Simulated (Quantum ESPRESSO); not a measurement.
**O K ELNES/XANES of Ag2O3 (Pn-3m) from DFT**

Aim: the near-edge shape at the O K edge of Ag2O3 (Pn-3m), and what the core hole does to it.

Calculated with Quantum ESPRESSO 7.5; X-ray absorption near-edge structure, plane-wave PAW PBE, one-electron final states by a Lanczos continued fraction.

## 1. Set-up

It takes space group Pn-3m (No. 224, cubic). Conventional cell: a = 4.904 Å, b = 4.904 Å, c = 4.904 Å, α = 90.00°, β = 90.00°, γ = 90.00°. Nearest to Ag lie 6 O at 2.12 Å. Nearest to O lie 4 Ag at 2.12 Å. Farther neighbours and most contacts between anions are not listed.

## 2. The field without a hole

The ground state comes first: it tells whether the system has a gap, which decides how the excited electron is treated.

The PAW data sets are made with ld1.x, with reconstruction data.

scf.in

```
&control
   calculation='scf', prefix='x', pseudo_dir='../pp', outdir='tmp', tprnfor=.true.
/
&system
   ibrav=0, nat=10, ntyp=3, nbnd=49
   ecutwfc=50, ecutrho=360
   occupations='smearing', smearing='mv', degauss=0.015
/
&electrons
   conv_thr=1.0e-07, electron_maxstep=120
   mixing_beta=0.5
/
ATOMIC_SPECIES
Ag 1.0 Ag.pbe-n-kjpaw.UPF
O3 1.0 O.pbe-n-kjpaw.UPF
O 1.0 O.pbe-n-kjpaw.UPF
CELL_PARAMETERS angstrom
  4.90400000 0.00000000 0.00000000
  0.00000000 4.90400000 0.00000000
  0.00000000 0.00000000 4.90400000
ATOMIC_POSITIONS crystal
Ag   0.75000000 0.25000000 0.75000000
Ag   0.75000000 0.75000000 0.25000000
Ag   0.25000000 0.75000000 0.75000000
Ag   0.25000000 0.25000000 0.25000000
O3   0.00000000 0.00000000 0.50000000
O    0.00000000 0.50000000 0.50000000
O    0.50000000 0.50000000 0.00000000
O    0.00000000 0.50000000 0.00000000
O    0.50000000 0.00000000 0.50000000
O    0.50000000 0.00000000 0.00000000
K_POINTS automatic
6 6 6 0 0 0
```

Run with:

```console
$ OMP_NUM_THREADS=1 mpirun --oversubscribe --bind-to none -np 4 pw.x -nk 4 -in scf.in > scf.out
```

Log:

```text
     [... banner and references ...]
using ibrav=0 with symmetry is DISCOURAGED, use correct ibrav instead

     G-vector sticks info
     --------------------

     Using Slab Decomposition

     bravais-lattice index     =            0
     lattice parameter (alat)  =       9.2672  a.u.
     unit-cell volume          =     795.8807 (a.u.)^3
     number of atoms/cell      =           10
     number of atomic types    =            3
     number of electrons       =        80.00
     number of Kohn-Sham states=           49
     kinetic-energy cutoff     =      50.0000  Ry
     charge density cutoff     =     360.0000  Ry
     scf convergence threshold =      1.0E-07
     mixing beta               =       0.5000
     number of iterations used =            8  plain     mixing
     Exchange-correlation= SLA  PW   PBX  PBC
                           (   1   4   3   4   0   0   0)

     celldm(1)=   9.267217  celldm(2)=   0.000000  celldm(3)=   0.000000
     celldm(4)=   0.000000  celldm(5)=   0.000000  celldm(6)=   0.000000

     crystal axes: (cart. coord. in units of alat)
               a(1) = (   1.000000   0.000000   0.000000 )
               a(2) = (   0.000000   1.000000   0.000000 )
               a(3) = (   0.000000   0.000000   1.000000 )

     reciprocal axes: (cart. coord. in units 2 pi/alat)
               b(1) = (  1.000000  0.000000  0.000000 )
               b(2) = (  0.000000  1.000000  0.000000 )
               b(3) = (  0.000000  0.000000  1.000000 )

     PseudoPot. #1 for Ag:     Pseudo is Projector augmented-wave + core cor, Zval = 11.0

     ../pp/O.pbe-n-kjpaw.UPF
     Pseudo is Projector augmented-wave + core cor, Zval =  6.0
     Shape of augmentation charge: PSQ
     Using radial grid of 1095 points,  4 beta functions with:
                l(1) =   0
                l(2) =   0
                l(3) =   1
                l(4) =   1
     Q(r) pseudized with 0 coefficients

     ../pp/O.pbe-n-kjpaw.UPF
     Pseudo is Projector augmented-wave + core cor, Zval =  6.0
     Shape of augmentation charge: PSQ
     Using radial grid of 1095 points,  4 beta functions with:
                l(1) =   0
                l(2) =   0
                l(3) =   1
                l(4) =   1
     Q(r) pseudized with 0 coefficients

     atomic species   valence    mass     pseudopotential
     Ag               11.00     1.00000     Ag( 1.00)
     O3                6.00     1.00000     O ( 1.00)
     O                 6.00     1.00000     O ( 1.00)

      8 Sym. Ops. (no inversion) found

   Cartesian axes

     site n.     atom                  positions (alat units)
         1        Ag     tau(   1) = (   0.7500000   0.2500000   0.7500000  )
         2        Ag     tau(   2) = (   0.7500000   0.7500000   0.2500000  )
         3        Ag     tau(   3) = (   0.2500000   0.7500000   0.7500000  )
         4        Ag     tau(   4) = (   0.2500000   0.2500000   0.2500000  )
         5        O3     tau(   5) = (   0.0000000   0.0000000   0.5000000  )
         6        O      tau(   6) = (   0.0000000   0.5000000   0.5000000  )
         7        O      tau(   7) = (   0.5000000   0.5000000   0.0000000  )
         8        O      tau(   8) = (   0.0000000   0.5000000   0.0000000  )
         9        O      tau(   9) = (   0.5000000   0.0000000   0.5000000  )
        10        O      tau(  10) = (   0.5000000   0.0000000   0.0000000  )

     number of k points=    40  Marzari-Vanderbilt smearing, width (Ry)=  0.0150
                       cart. coord. in units 2pi/alat
        k(    1) = (   0.0000000   0.0000000   0.0000000), wk =   0.0092593
        k(    2) = (   0.0000000   0.0000000   0.1666667), wk =   0.0185185
        k(    3) = (   0.0000000   0.0000000   0.3333333), wk =   0.0185185
        k(    4) = (   0.0000000   0.0000000  -0.5000000), wk =   0.0092593
        k(    5) = (   0.0000000   0.1666667   0.1666667), wk =   0.0740741
[...]
Checking if some PAW data can be deallocated...

     per-process dynamical memory:   105.8 Mb

     Self-consistent Calculation

     iteration #  1     ecut=    50.00 Ry     beta= 0.50
     Davidson diagonalization with overlap
     ethr =  1.00E-02,  avg # of iterations =  3.0

     total energy              =   -1668.53000186 Ry
     estimated scf accuracy    <       3.00424907 Ry

     iteration #  2     ecut=    50.00 Ry     beta= 0.50
     Davidson diagonalization with overlap
     ethr =  3.76E-03,  avg # of iterations =  4.7

     total energy              =   -1669.58684561 Ry
     estimated scf accuracy    <       3.73274743 Ry

     iteration #  3     ecut=    50.00 Ry     beta= 0.50
     Davidson diagonalization with overlap
     ethr =  3.76E-03,  avg # of iterations =  1.0

     total energy              =   -1670.00594240 Ry
     estimated scf accuracy    <       0.14445523 Ry

     iteration #  4     ecut=    50.00 Ry     beta= 0.50
     Davidson diagonalization with overlap
     ethr =  1.81E-04,  avg # of iterations =  6.7

     total energy              =   -1670.10470352 Ry
     estimated scf accuracy    <       0.00950639 Ry

     iteration #  5     ecut=    50.00 Ry     beta= 0.50
     Davidson diagonalization with overlap
     c_bands:  1 eigenvalues not converged
     ethr =  1.19E-05,  avg # of iterations = 12.7

     total energy              =   -1670.10497925 Ry
     estimated scf accuracy    <       0.03357044 Ry

[...]
total energy              =   -1670.10852047 Ry
[...]
iteration # 11     ecut=    50.00 Ry     beta= 0.50
     Davidson diagonalization with overlap
     ethr =  9.44E-09,  avg # of iterations =  1.4

     total energy              =   -1670.10852145 Ry
     estimated scf accuracy    <       0.00000127 Ry

     iteration # 12     ecut=    50.00 Ry     beta= 0.50
     Davidson diagonalization with overlap
     ethr =  1.59E-09,  avg # of iterations =  2.4

     total energy              =   -1670.10852170 Ry
     estimated scf accuracy    <       0.00000016 Ry

     iteration # 13     ecut=    50.00 Ry     beta= 0.50
     Davidson diagonalization with overlap
     ethr =  2.02E-10,  avg # of iterations =  4.3

     End of self-consistent calculation

          k = 0.0000 0.0000 0.0000 (  4729 PWs)   bands (ev):

   -10.0987  -8.9534  -8.9533  -8.3735  -8.3734  -7.4927   1.5903   1.5903
     1.5903   2.7586   2.7586   2.7587   4.2888   4.2889   4.2889   4.3257
     4.3258   4.3258   4.5891   5.3070   5.3070   5.4023   5.4023   5.4023
     5.6493   5.6493   5.6493   5.9129   5.9129   5.9131   6.6270   6.6271
     7.0206   7.0206   7.0206   8.4729   8.4730   8.4730  10.3063  10.3064
    10.3064  10.3637  10.3637  10.3638  12.2335  12.9093  19.1609  19.1609
    19.1611

     [... bands of 39 further k-points ...]

     the Fermi energy is     9.7160 ev

!    total energy              =   -1670.10852176 Ry
     total all-electron energy =    -43431.054086 Ry
     estimated scf accuracy    <       0.00000002 Ry
     smearing contrib. (-TS)   =      -0.00110876 Ry
     internal energy E=F+TS    =   -1670.10741300 Ry

     The total energy is F=E-TS. E is the sum of the following terms:
     one-electron contribution =     -62.78848035 Ry
     hartree contribution      =     117.21187744 Ry
     xc contribution           =    -133.31305592 Ry
     ewald contribution        =    -424.43951087 Ry
     one-center paw contrib.   =   -1166.77824330 Ry

     convergence has been achieved in  13 iterations

     Forces acting on atoms (cartesian axes, Ry/au):

     atom    1 type  1   force =    -0.00001795    0.00001795    0.00001121
     atom    2 type  1   force =    -0.00001795   -0.00001795   -0.00001121
     atom    3 type  1   force =     0.00001795   -0.00001795    0.00001121
     atom    4 type  1   force =     0.00001795    0.00001795   -0.00001121
     atom    5 type  2   force =     0.00000000    0.00000000    0.00000000
     atom    6 type  3   force =     0.00000000    0.00000000    0.00000000
     atom    7 type  3   force =     0.00000000    0.00000000    0.00000000
     atom    8 type  3   force =     0.00000000    0.00000000    0.00000000
     atom    9 type  3   force =     0.00000000    0.00000000    0.00000000
     atom   10 type  3   force =     0.00000000    0.00000000    0.00000000

     Total force =     0.000055     Total SCF correction =     0.000108
     SCF correction compared to forces is large: reduce conv_thr to get better values

     XML data file, charge density, pseudopotentials, collected wavefunctions

=------------------------------------------------------------------------------=
   JOB DONE.
=------------------------------------------------------------------------------=
```

The job ended after 2.5 min (4 MPI ranks of Arm Neoverse N1, shared host; peak memory 0.22 GiB; 10 min of CPU time).

Absorbing atoms carry a label of their own (element plus a letter or digit), as the spectrum program needs them as separate species.

The mesh shows no gap, so the system is treated as a metal and the core electron is put at the Fermi level (neutral cell).

## 3. Spectrum without a core hole, O atom 5

Without a hole the spectrum is the empty density of states of the right symmetry on the absorber, weighted by matrix elements. It needs only the small cell and serves as the baseline.

The absorber has 4 Ag at 2.12 Å (tetrahedral, site symmetry -42m).

xspectra.in

```
&input_xspectra
   calculation='xanes_dipole', edge='K'
   prefix='x', outdir='tmp', xiabs=2, xe0=9.716
   xonly_plot=.false., x_save_file='xanes.sav'
   xniter=3000, xcheck_conv=20, xerror=0.005
   xcoordcrys=.false., xepsilon(1)=1, xepsilon(2)=0, xepsilon(3)=0
/
&plot
   xnepoint=413, xemin=-10, xemax=45, terminator=.true., cut_occ_states=.true.
   xgamma=0.4
/
&pseudos
   filecore='../O.wfc'
/
&cut_occ
   cut_desmooth=0.1, cut_stepl=0.05, cut_stepu=0.05, cut_ierror=1e-5
/
6 6 6 0 0 0
```

Run with:

```console
$ OMP_NUM_THREADS=1 mpirun --oversubscribe --bind-to none -np 4 xspectra.x -nk 4 -in xspectra.in > xspectra.out
```

Log:

```text
     [... banner and references ...]
Reading input_file

     calculation: xanes_dipole

     xepsilon  [cartesian coordinates]:   1.000000   0.000000   0.000000

     xonly_plot: FALSE
        => complete calculation: Lanczos + spectrum plot

     filecore (core-wavefunction file): ../O.wfc

     main plot parameters:
        cut_occ_states: TRUE
        gamma_mode:  constant
        -> using xgamma [eV]:  0.40
        xemin [eV]: -10.00
        xemax [eV]:  45.00
        xnepoint:  413
        xe0 [eV]:   9.716000 (energy zero read in input file)

[...]
Results of STEP 1 successfully written in x_save_file
     x_save_file name:
     ->  xanes.sav
     x_save_file version:  2

     ... End STEP 1 ...

     ... Begin STEP 2 ...

     The spectrum is calculated using the following parameters:
        xe0 [eV]:    9.7160
        the occupied states are elimintate from the spectrum
        xemin [eV]: -10.00
        xemax [eV]:  45.00
        xnepoint:  413
        constant broadening parameter [eV]:    0.400
        Core level energy [eV]:  -543.1
         (from electron binding energy of neutral atoms in X-ray data booklet)

     Cross-section successfully written in xanes.dat

     ... End STEP 2 ...

                                END JOB XSpectra
```

Wall time 5.8 min (4 MPI ranks); peak memory 0.14 GiB.

The O K spectrum, O atom 5, no core hole (energy from the energy zero of the input (xe0, at the border of filled and empty states); intensity scaled to a mean of 1 over the first 20 eV; the points at xe0, where the cut of filled states can leave a spike, are interpolated):

```csv
E (eV),intensity
-2.00,0.20
-1.25,0.40
-0.50,1.25
0.25,5.12
1.00,2.09
1.75,0.56
2.50,0.30
3.25,0.29
4.00,0.47
4.75,0.81
5.50,0.72
6.25,0.38
7.00,0.55
7.75,1.05
8.50,1.34
9.25,1.46
10.00,0.91
10.75,0.57
11.50,0.66
12.25,0.67
13.00,0.82
13.75,0.97
14.50,0.84
15.25,1.02
16.00,1.18
16.75,1.47
17.50,0.88
18.25,0.59
19.00,0.75
19.75,0.82
20.50,0.62
21.25,0.37
22.00,0.38
22.75,0.65
23.50,0.85
24.25,1.15
25.00,1.18
25.75,1.01
26.50,1.00
27.25,0.92
28.00,0.66
28.75,0.49
29.50,0.44
30.25,0.39
31.00,0.35
31.75,0.36
```

Main maxima below 24 eV (height): 0.4 eV (5.56), 5.1 eV (0.88), 9.0 eV (1.59), 13.6 eV (0.98), 16.8 eV (1.49) and 19.5 eV (0.86). A K edge sees empty p states on the absorber.

## 4. Another broadening

The final state's lifetime shortens with energy, so measured features broaden above the edge; the saved Lanczos coefficients are redrawn with a width that grows.

xspectra_plot.in

```
&input_xspectra
   calculation='xanes_dipole', edge='K'
   prefix='x', outdir='tmp', xiabs=2, xe0=9.716
   xonly_plot=.true., x_save_file='xanes.sav'
   xniter=3000, xcheck_conv=20, xerror=0.005
   xcoordcrys=.false., xepsilon(1)=1, xepsilon(2)=0, xepsilon(3)=0
/
&plot
   xnepoint=413, xemin=-10, xemax=45, terminator=.true., cut_occ_states=.true.
   gamma_mode='variable', gamma_energy(1)=4, gamma_energy(2)=25, gamma_value(1)=0.3, gamma_value(2)=2.5
/
&pseudos
   filecore='../O.wfc'
/
&cut_occ
   cut_desmooth=0.1, cut_stepl=0.05, cut_stepu=0.05, cut_ierror=1e-5
/
6 6 6 0 0 0
```

Run with:

```console
$ OMP_NUM_THREADS=1 xspectra.x -in xspectra_plot.in > xspectra_plot.out
```

Log:

```text
     [... banner and references ...]
Reading input_file
     -------------------------------------------------------------------------

     calculation: xanes_dipole

     xonly_plot: TRUE
        => only the spectrum plot

     main plot parameters:
        cut_occ_states: TRUE
        gamma_mode:  variable
        -> first, constant up to point ( 4.00, 0.30) [eV]
        -> then, linear up to point (25.00, 2.50) [eV]
        -> finally, constant up to xemax
        xemin [eV]: -10.00
        xemax [eV]:  45.00
        xnepoint:  413
[...]
xemin [eV]: -10.00
        xemax [eV]:  45.00
        xnepoint:  413
        energy-dependent broadening parameter:
         -> first, constant up to point ( 4.00, 0.30) [eV]
         -> then, linear up to point (25.00, 2.50) [eV]
         -> finally, constant up to xemax
        Core level energy [eV]:  -543.1
         (from electron binding energy of neutral atoms in X-ray data booklet)

     Cross-section successfully written in xanes.dat

     -------------------------------------------------------------------------
                                END JOB XSpectra
     -------------------------------------------------------------------------
[key lines of the parts left out:]
Fermi level [eV]:  10.0722
```

The job ended after 7.3 s (1 MPI rank; peak memory 0.05 GiB).

With a Lorentzian half width 0.3 eV up to 4 eV, rising linearly to 2.5 eV at 25 eV, the maxima are 0.4 eV (6.91), 5.1 eV (0.88), 8.8 eV (1.26) and 16.2 eV (1.00).

## 5. Reference energy of the cell

The photon energy needs a difference of total energies, so the cell and mesh of the coming hole run are first run without a hole.

Edit scf.in of step 2 so:

```diff
@@ -4,3 +4,3 @@
 &system
-   ibrav=0, nat=10, ntyp=3, nbnd=49
+   ibrav=0, nat=10, ntyp=2, nbnd=49
    ecutwfc=50, ecutrho=360
@@ -14,3 +14,2 @@
 Ag 1.0 Ag.pbe-n-kjpaw.UPF
-O3 1.0 O.pbe-n-kjpaw.UPF
 O 1.0 O.pbe-n-kjpaw.UPF
@@ -25,3 +24,3 @@
 Ag   0.25000000 0.25000000 0.25000000
-O3   0.00000000 0.00000000 0.50000000
+O    0.00000000 0.00000000 0.50000000
 O    0.00000000 0.50000000 0.50000000
@@ -32,2 +31,2 @@
 K_POINTS automatic
-6 6 6 0 0 0
+5 5 5 0 0 0
```

Run with:

```console
$ OMP_NUM_THREADS=1 mpirun --oversubscribe --bind-to none -np 4 pw.x -nk 4 -in scf.in > scf.out
```

Log:

```text
     [... banner and references ...]
[banner, memory and clock lines left out]
using ibrav=0 with symmetry is DISCOURAGED, use correct ibrav instead

     G-vector sticks info

     bravais-lattice index     =            0
     lattice parameter (alat)  =       9.2672  a.u.
     unit-cell volume          =     795.8807 (a.u.)^3
     number of atoms/cell      =           10
     number of atomic types    =            2
[...]
atom    1 type  1   force =     0.00000000    0.00000000    0.00000000
     atom    2 type  1   force =     0.00000000   -0.00000000    0.00000000
     atom    3 type  1   force =     0.00000000    0.00000000    0.00000000
[...]
atom    9 type  2   force =     0.00000000    0.00000000    0.00000000
     atom   10 type  2   force =     0.00000000    0.00000000    0.00000000

     Total force =     0.000000     Total SCF correction =     0.000000

     XML data file, charge density, pseudopotentials, collected wavefunctions
[key lines of the parts left out:]
!    total energy              =   -1670.10574024 Ry
the Fermi energy is     9.7175 ev
convergence has been achieved in  14 iterations
```

Wall time 69 s (4 MPI ranks); peak memory 0.19 GiB; 4.6 min of CPU time.

Reference energy: -590909.556 eV with the cores included.

[end of part 1 of 3]

[Banner, clock and machine lines of the logs are left out without a mark of their own.]

[Logs are printed without paths, hosts, clocks, repeated set-up lines and the standing remarks that a program may print on its own settings, such as how far it seeks lower states.]

[Hosts, paths, dates, database ids (printed as entryN), source tags and the programs' standing remarks are cut or masked in the printed files.]

[Lists of maxima count a maximum above −3 eV only where it reaches 4 % of the highest in the window and stands out from its surroundings by 2 % of it (1.5 % where it reaches 55 %); shoulders and weaker maxima are passed over, and of the rest the first, up to two pre-edge ones and the few strongest are named.]
